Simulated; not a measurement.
# Polarisability and absorbance of two-dimensional LaYCl2 (model structure), part 2 of 2

A sheet has no bulk dielectric constant, so the results for LaYCl2 (model structure) are given per area. The cell was made here by substitution or stacking, whether or not such a phase is known.

DFT, PBE, plane-wave PAW, default files, scalar-relativistic, independent-particle optical response without local fields.

So far: Set-up; Relaxation.

## (3) Ground state and bands

The self-consistent density comes first; it also tells whether there is a gap, which decides the occupations and the need for a Drude term.

This step: DFT, PBE, plane-wave PAW, default files, scalar-relativistic, ground state.

Contents of input.yaml:

```yaml
crystal:
  lattice:
    - [3.8635729302, 0.0, 0.0]
    - [1.9317864651, 3.3459523069, 0.0]
    - [0.0, 0.0, 36.4203643526]
  atoms:
    - { symbol: La, position: [0.3333333333, 0.3333333333, 0.3442793952] }
    - { symbol: "Y", position: [0.6666666667, 0.6666666667, 0.2615143923] }
    - { symbol: Cl, position: [0.0, 0.0, 0.2145883365] }
    - { symbol: Cl, position: [0.0, 0.0, 0.3959200957] }
  periodic: [true, true, false]
kpoints:
  mp_grid: { grid: [8, 8, 1] }
  band_path:
    path:
      - [0.0, 0.0, 0.0]
      - [0.0, -0.5, 0.0]
      - [0.33333333, -0.33333333, 0.0]
      - [0.0, 0.0, 0.0]
    npoints: 20
scf:
  occupations: { method: fermi_dirac, width: 0.05 }
  n_extra_bands: 8
hamiltonian:
  xc: pbe
  pseudopotentials: { kind: paw }
output:
  forces: true
  stress: true
  populations: true
  write_bands: true
  write_density: true
  write_potential: true
  elf: true
  volumetric_format: npy
```

The run is started by

```
$ dft run input.yaml --threads 4 --pin off --max-ram 8192MiB --backend cpu --events-out ev --progress --plain --runs-dir out
```

Numbers of over 12 decimals in the logs are rounded to 6 here.

Output:

```text
La: projections on atomic orbitals take those of the free atom [Kr 4d10] 4f0 5s2 5p6 5d1 6s2, of charge +0.00 (hamiltonian.pseudopotentials.projection_atoms); the dataset's partial waves leave at most 1.9e-5 of an orbital's norm unspanned inside its sphere
[...]
Crystal: 4 atoms, lattice volume = 470.818 Å³
Basis set: ecut = 420 eV, 9253 PW (Γ), exchange–correlation on 54×54×500 points (8 copies of the dense FFT grid, shifted against one another)
Bands: 26, of which v1, the nominal top of the filled ones, is band 18 counted from 1 (17 counted from 0)
Symmetry: 6 space group operations
[...]
k-points: 10 of 64 (time reversal used)
[...]
SCF iter   1: F=—  HF=-12263.487140 eV  |F-HF|=—  |Δ(HF+E_count)|=         —  Δρ=2.02e-3  dr2=5.45e-2  ethr=1.77e-3  ⟨swp⟩=10.2  Hψ=1697  notcnv=0
[...]
SCF iter  10: F=-12263.485580 eV  HF=-12263.485580 eV  |F-HF|=2.33e-10  |Δ(HF+E_count)|=   1.07e-7  Δρ=1.03e-6  dr2=2.64e-8  ethr=2.78e-10  ⟨swp⟩=22.1  Hψ=2662  notcnv=0
SCF 1 converged in 10 iterations: F = -12263.485580 eV  dr2 = 2.64e-8
[...]
NSCF: frozen V_eff on 61 k-points
WARN: The output density's exchange-correlation potential varies sharply where the density is thin. Do not read a vacuum level from v_tot or v_xc, or from such a field of the output density. On a cell that repeats whose density bears no net charge and no dipole along the vacuum's axis use v_es (v_loc + v_h of the components); under efield.dipole_correction with no amplitude use v_es + v_field, which holds any externa [...]
SCF converged after 10 iterations
Free energy (F): -12263.485580 eV
[...]
Internal energy: -12263.432394 eV  (E = F + TS)
E sigma→0 (E₀):  -12263.458987 eV
Entropy (-TS):   -0.053186 eV (-13.296 meV/atom)
Fermi energy:    -4.658093 eV
[...]
--- Forces (eV/Å), atoms counted from 1 ---
  atom   1  La     0.00000000    -0.00000000    -0.00024556
  atom   2  Y      0.00000000     0.00000000     0.00139210
  atom   3  Cl     0.00000000     0.00000000    -0.00159255
  atom   4  Cl    -0.00000000    -0.00000000     0.00048651
  max |Σ_I F_I| component: 4.05e-5 eV/Å
--- 2D stress c σ (N/m, compression-positive) ---
        0.023131       0.000000       0.000000
        0.000000       0.023131       0.000000
        0.000000       0.000000       0.000000
  P = ½ c Tr σ = 0.0231 N/m
--- Band table (eV; the first three rows and the last of 10) ---
  k-point 0: bands = [... 14 lower, -8.6129, -8.6129, -6.2796, -5.0881, -3.3069, -3.2398, -3.1814, -3.1814, ... 4 higher]
  k-point 1: bands = [... 14 lower, -8.8147, -8.6366, -6.0976, -4.9750, -3.7412, -3.3040, -3.1442, -3.1406, ... 4 higher]
  k-point 2: bands = [... 14 lower, -9.0726, -8.7013, -5.7665, -4.8514, -4.2995, -3.4749, -3.2335, -3.0706, ... 4 higher]
  k-point 9: bands = [... 14 lower, -9.1256, -9.0591, -5.0523, -4.6584, -4.5694, -3.4619, -3.1470, -3.1145, ... 4 higher]
  the weakly bound empty levels are not read free of the cell's end (no_gap_told)
--- Löwdin populations: 4 sites ---
  site symbol       q [e]
     0     La     10.7920
     1      Y     10.5084
     2     Cl      7.2922
     3     Cl      7.2124
  spilling = 0.005413 (of n_electrons = 36.000000)
```

The job ended after 10 s (4 threads of Arm Neoverse V2, shared host; peak memory 0.95 GiB; 39 s of CPU time).

This step gave:

```
free energy         : -12263.4856 eV
Fermi energy        : -4.658 eV
electrons           : 36
symmetry operations : 6
gap on the path     : 0 eV
```

There are states at the Fermi level within the smearing, so the occupations stay smeared and the carriers get a Drude term.

Electronic bands along the path, in eV, zero at the Fermi level; # counts the bands kept:

| point | #5 | #6 | #7 | #8 | #9 | #10 | #11 | #12 |
| --- | --- | --- | --- | --- | --- | --- | --- | --- |
| Γ | -3.96 | -3.96 | -1.62 | -0.43 | 1.35 | 1.42 | 1.48 | 1.48 |
| halfway | -4.41 | -4.04 | -1.11 | -0.19 | 0.36 | 1.18 | 1.43 | 1.59 |
| M | -4.52 | -4.15 | -0.70 | -0.13 | 0.00 | 0.74 | 1.62 | 1.62 |
| halfway | -4.46 | -4.32 | -0.52 | -0.05 | 0.03 | 1.02 | 1.57 | 1.57 |
| K | -4.51 | -4.40 | -0.35 | 0.03 | 0.12 | 1.27 | 1.48 | 1.52 |
| halfway | -4.40 | -4.16 | -0.97 | -0.10 | 0.22 | 1.25 | 1.32 | 1.64 |
| Γ | -3.96 | -3.96 | -1.62 | -0.43 | 1.35 | 1.42 | 1.48 | 1.48 |

Valence density in the ca plane at fractional y = 0.000, with atoms of Cl within 0.2 Å of it. It is the smooth field of the valence electrons, not physical close to the nuclei.

Ten even steps from '0' (0.0 e/Å³) to '9' (1.7 e/Å³), each cell a mean:
```
00000000001696972000000000001597883000000000
00000000000268741000000000001258741000000000
00000000000012210000000000000122210000000000
00000000000000000110000001211000000000000000
00000000000000000111000012321000000000000000
00000000000000000111000011221000000000000000
00000000000001100000000001110011100000000000
00000000000135421000000000000135421000000000
00000000001499962000000000001389962000000000
00000000001782683000000000001593493000000000
```
Atoms in or near the plane, at fractional coordinates: Cl at (0.21, 0.00), Cl at (0.40, 0.00).

ELF in the ca plane at fractional y = 0.000, with atoms of Cl within 0.2 Å of it. It is the smooth field of the valence electrons, not physical close to the nuclei.

Ten even steps from '0' (0.00) to '9' (0.89), each cell a mean:
```
00000001369986798313688752126986799742000000
00000000258999996212477521113799998631000000
00000000125788862001244211211378886410000000
00000000001244310111122113541124432100000000
00000000000000000232111125763000000000000000
00000000000011100121111124652001110000000000
00000000013567631011133112321147764210000000
00000000146899984101355321112689997521000000
00000001368998997313588642115898999741000000
00000001369983698423689863126984599852000000
```
Atoms in or near the plane, at fractional coordinates: Cl at (0.21, 0.00), Cl at (0.40, 0.00).

## (4) Spectrum

The spectrum is a sum over vertical transitions between filled and empty bands at the fixed density, so many empty bands are needed.

This step: DFT, PBE, plane-wave PAW, default files, scalar-relativistic, independent-particle optical response without local fields.

input.yaml, the sections that differ from step 3:

```yaml
kpoints:
  mp_grid: { grid: [11, 11, 1] }
scf:
  occupations: { method: fermi_dirac, width: 0.05 }
output:
  optics:
    e_range: [0, 10]
    de: 0.05
    sigma: 0.05
    drude_damping: 0.05
    nscf_kmesh: { grid: [18, 18, 1] }
    bands: { spectra_wanted_up_to: 10 }
# crystal, hamiltonian: as in step 3
```

Output:

```text
[...]
Crystal: 4 atoms, lattice volume = 470.818 Å³
Basis set: ecut = 420 eV, 9253 PW (Γ)
Bands: 22, of which v1, the nominal top of the filled ones, is band 18 counted from 1 (17 counted from 0)
Symmetry: 6 space group operations
[...]
k-points: 16 of 121 (time reversal used)
[...]
SCF iter   1: F=—  HF=-12263.486368 eV  |F-HF|=—  |Δ(HF+E_count)|=         —  Δρ=2.04e-3  dr2=5.37e-2  ethr=1.77e-3  ⟨swp⟩=9.8  Hψ=2282  notcnv=0
[...]
SCF iter  14: F=-12263.485424 eV  HF=-12263.485424 eV  |F-HF|=4.73e-11  |Δ(HF+E_count)|=  7.28e-12  Δρ=2.73e-8  dr2=5.78e-12  ethr=1.00e-12  ⟨swp⟩=5.7  Hψ=1398  notcnv=0
SCF 1 converged in 14 iterations: F = -12263.485424 eV  dr2 = 5.78e-12
[...]
WARN: output.optics: on 1 of the rows wanted, those up to 10.000 eV, the energy-loss function is not bounded in the bands left out, and is left empty along some axis. In full: what the bands over the 73 summed would add to eps1, eps2 and the energy-loss function is held between a lower and an upper bound (7 Lanczos steps). eps1, eps2 and their loss function (loss_summed_bands) are given on every row as the summed ban [...]
SCF converged after 14 iterations
Free energy (F): -12263.485424 eV
[...]
Internal energy: -12263.431610 eV  (E = F + TS)
E sigma→0 (E₀):  -12263.458517 eV
Entropy (-TS):   -0.053814 eV (-13.454 meV/atom)
Fermi energy:    -4.656848 eV
[...]
--- Band table (eV; the first three rows and the last of 16) ---
  k-point 0: bands = [... 14 lower, -8.6130, -8.6130, -6.2781, -5.0866, -3.3060, -3.2386, -3.1800, -3.1800]
  k-point 1: bands = [... 14 lower, -8.7296, -8.6255, -6.1730, -5.0204, -3.5746, -3.2887, -3.1578, -3.1156]
  k-point 2: bands = [... 14 lower, -8.9613, -8.6621, -5.9508, -4.8970, -4.0199, -3.3425, -3.2179, -3.1039]
  k-point 15: bands = [... 14 lower, -9.1427, -9.0589, -5.0304, -4.6456, -4.5550, -3.4278, -3.1624, -3.1215]
  the weakly bound empty levels are not read free of the cell's end (no_gap_told)
```

Wall time 2.3 min (4 threads); peak memory 2.2 GiB.

This step gave:

```
strongest absorbance peak                           : 8.841 eV
peak absorbance                                     : 14.53 %
bands summed                                        : 73
spectra valid up to                                 : 14.09 eV
program's estimate of the k-sum error in Im epsilon : 0.12 %
electrons in the f-sum                              : 29.38
```

The absorbance of the free sheet, E ∥ x or y has structure finer than the step of the table below, so its rows give means over 0.5 eV, whole bins alone (the curve runs from 0.3 to 10 eV). Peaks (eV: height): 3.00: 13.0, 3.25: 11.2, 4.90: 13.0, 5.20: 11.7, 5.45: 12.4, 5.70: 13.7, 8.85: 14.5.

Table of absorbance of the free sheet, E ∥ x or y by photon energy; means over each step:

```
photon energy (eV)  absorbance of the free sheet, E ∥ x or y (%)
               1.0                                          1.67
               1.5                                          5.46
               2.0                                          3.85
               2.5                                          6.19
               3.0                                          9.48
               3.5                                          5.52
               4.0                                          3.94
               4.5                                          7.82
               5.0                                          10.4
               5.5                                          10.9
               6.0                                          8.55
               6.5                                          7.10
               7.0                                          7.41
               7.5                                          8.66
               8.0                                          10.4
               8.5                                          10.9
               9.0                                          11.3
               9.5                                          8.57
```

The Im polarisability per area, E ∥ x or y has structure finer than the step of the table below, so its rows give means over 0.25 eV, whole bins alone (the curve runs from 0.3 to 10 eV). Peaks (eV: height): 0.400: 38.4, 1.600: 10.7, 3.000: 7.85.

Table of Im polarisability per area, E ∥ x or y by photon energy; means over each step:

photon energy (eV), Im polarisability per area, E ∥ x or y (Å) and a bar:
```
     0.50       22.5 ##############################
     0.75        3.8 ####
     1.00        1.8 #
     1.25        4.4 ####
     1.50        7.3 #########
     1.75        4.1 ####
     2.00        3.4 ###
     2.25        2.3 #
     2.50        4.8 #####
     2.75        4.8 #####
     3.00        6.3 #######
     3.25        5.0 #####
     3.50        2.0 #
     3.75        1.9 #
     4.00        1.5 
     4.25        1.9 #
     4.50        3.1 ###
     4.75        3.6 ###
     5.00        3.7 ####
     5.25        3.3 ###
     5.50        3.5 ###
     5.75        3.5 ###
     6.00        2.5 ##
     6.25        2.0 #
     6.50        1.8 #
     6.75        1.7 #
     7.00        1.8 #
     7.25        1.9 #
     7.50        1.9 #
     7.75        2.2 #
     8.00        2.2 #
     8.25        2.3 ##
     8.50        2.1 #
     8.75        2.7 ##
     9.00        2.2 #
     9.25        1.7 #
     9.50        1.6 #
     9.75        1.2
```

The Re polarisability per area, E ∥ x or y by photon energy:

```csv
photon energy (eV),"Re polarisability per area, E ∥ x or y (Å)"
0.50,-21.4
0.75,-6.61
1.00,0.911
1.25,2.55
1.50,4.43
1.75,-0.0709
2.00,1.71
2.25,1.61
2.50,4.93
2.75,1.71
3.00,0.988
3.25,-0.116
3.50,-0.813
3.75,0.319
4.00,1.05
4.25,2.08
4.50,2.62
4.75,1.81
5.00,-0.165
5.25,0.0255
5.50,-0.176
5.75,-1.18
6.00,-0.610
6.25,-0.214
6.50,-0.328
6.75,0.0962
7.00,0.799
7.25,0.432
7.50,0.296
7.75,0.453
8.00,0.223
8.25,-0.106
8.50,0.0362
8.75,0.0383
9.00,-1.05
9.25,-0.549
9.50,-0.873
9.75,-0.545
10.00,-0.350
```

## (5) Summary of results

| Quantity | Value |
| --- | --- |
| gap on the path | 0 eV |
| strongest absorbance peak | 8.84 eV |
| peak absorbance | 14.5 % |

**Reading.** At this level (PBE, independent particles) the LaYCl2 sheet is metallic or nearly so and absorbs 2.2 % of green light at normal incidence. In the base run the highest peak of the absorbance, the carriers’ rise at the lowest energies apart, is 14.5 % of normally incident light, at 8.84 eV (E ∥ x, up to 10 eV). The carriers' damping of 0.05 eV is typed, not computed; it shapes the response at the lowest energies. Spin-orbit coupling is left out although heavy atoms are present. In the base run the cell is 36.4 Å high, and the in-plane polarisability is (ε − 1) times that height over 4π; a run in another cell uses its own height. Bands touch or overlap by little at this level, so the carriers are few and their weight hangs on smearing, mesh and functional. The Fermi-Dirac width of 0.05 eV acts as an electron temperature of 580 K in the carriers' term.

[Logs are printed without paths, hosts, clocks, repeated set-up lines and the standing remarks that a program may print on its own settings, such as how far it seeks lower states.]

[Hosts, paths, dates, database ids (printed as entryN), source tags and the programs' standing remarks are cut or masked in the printed files.]
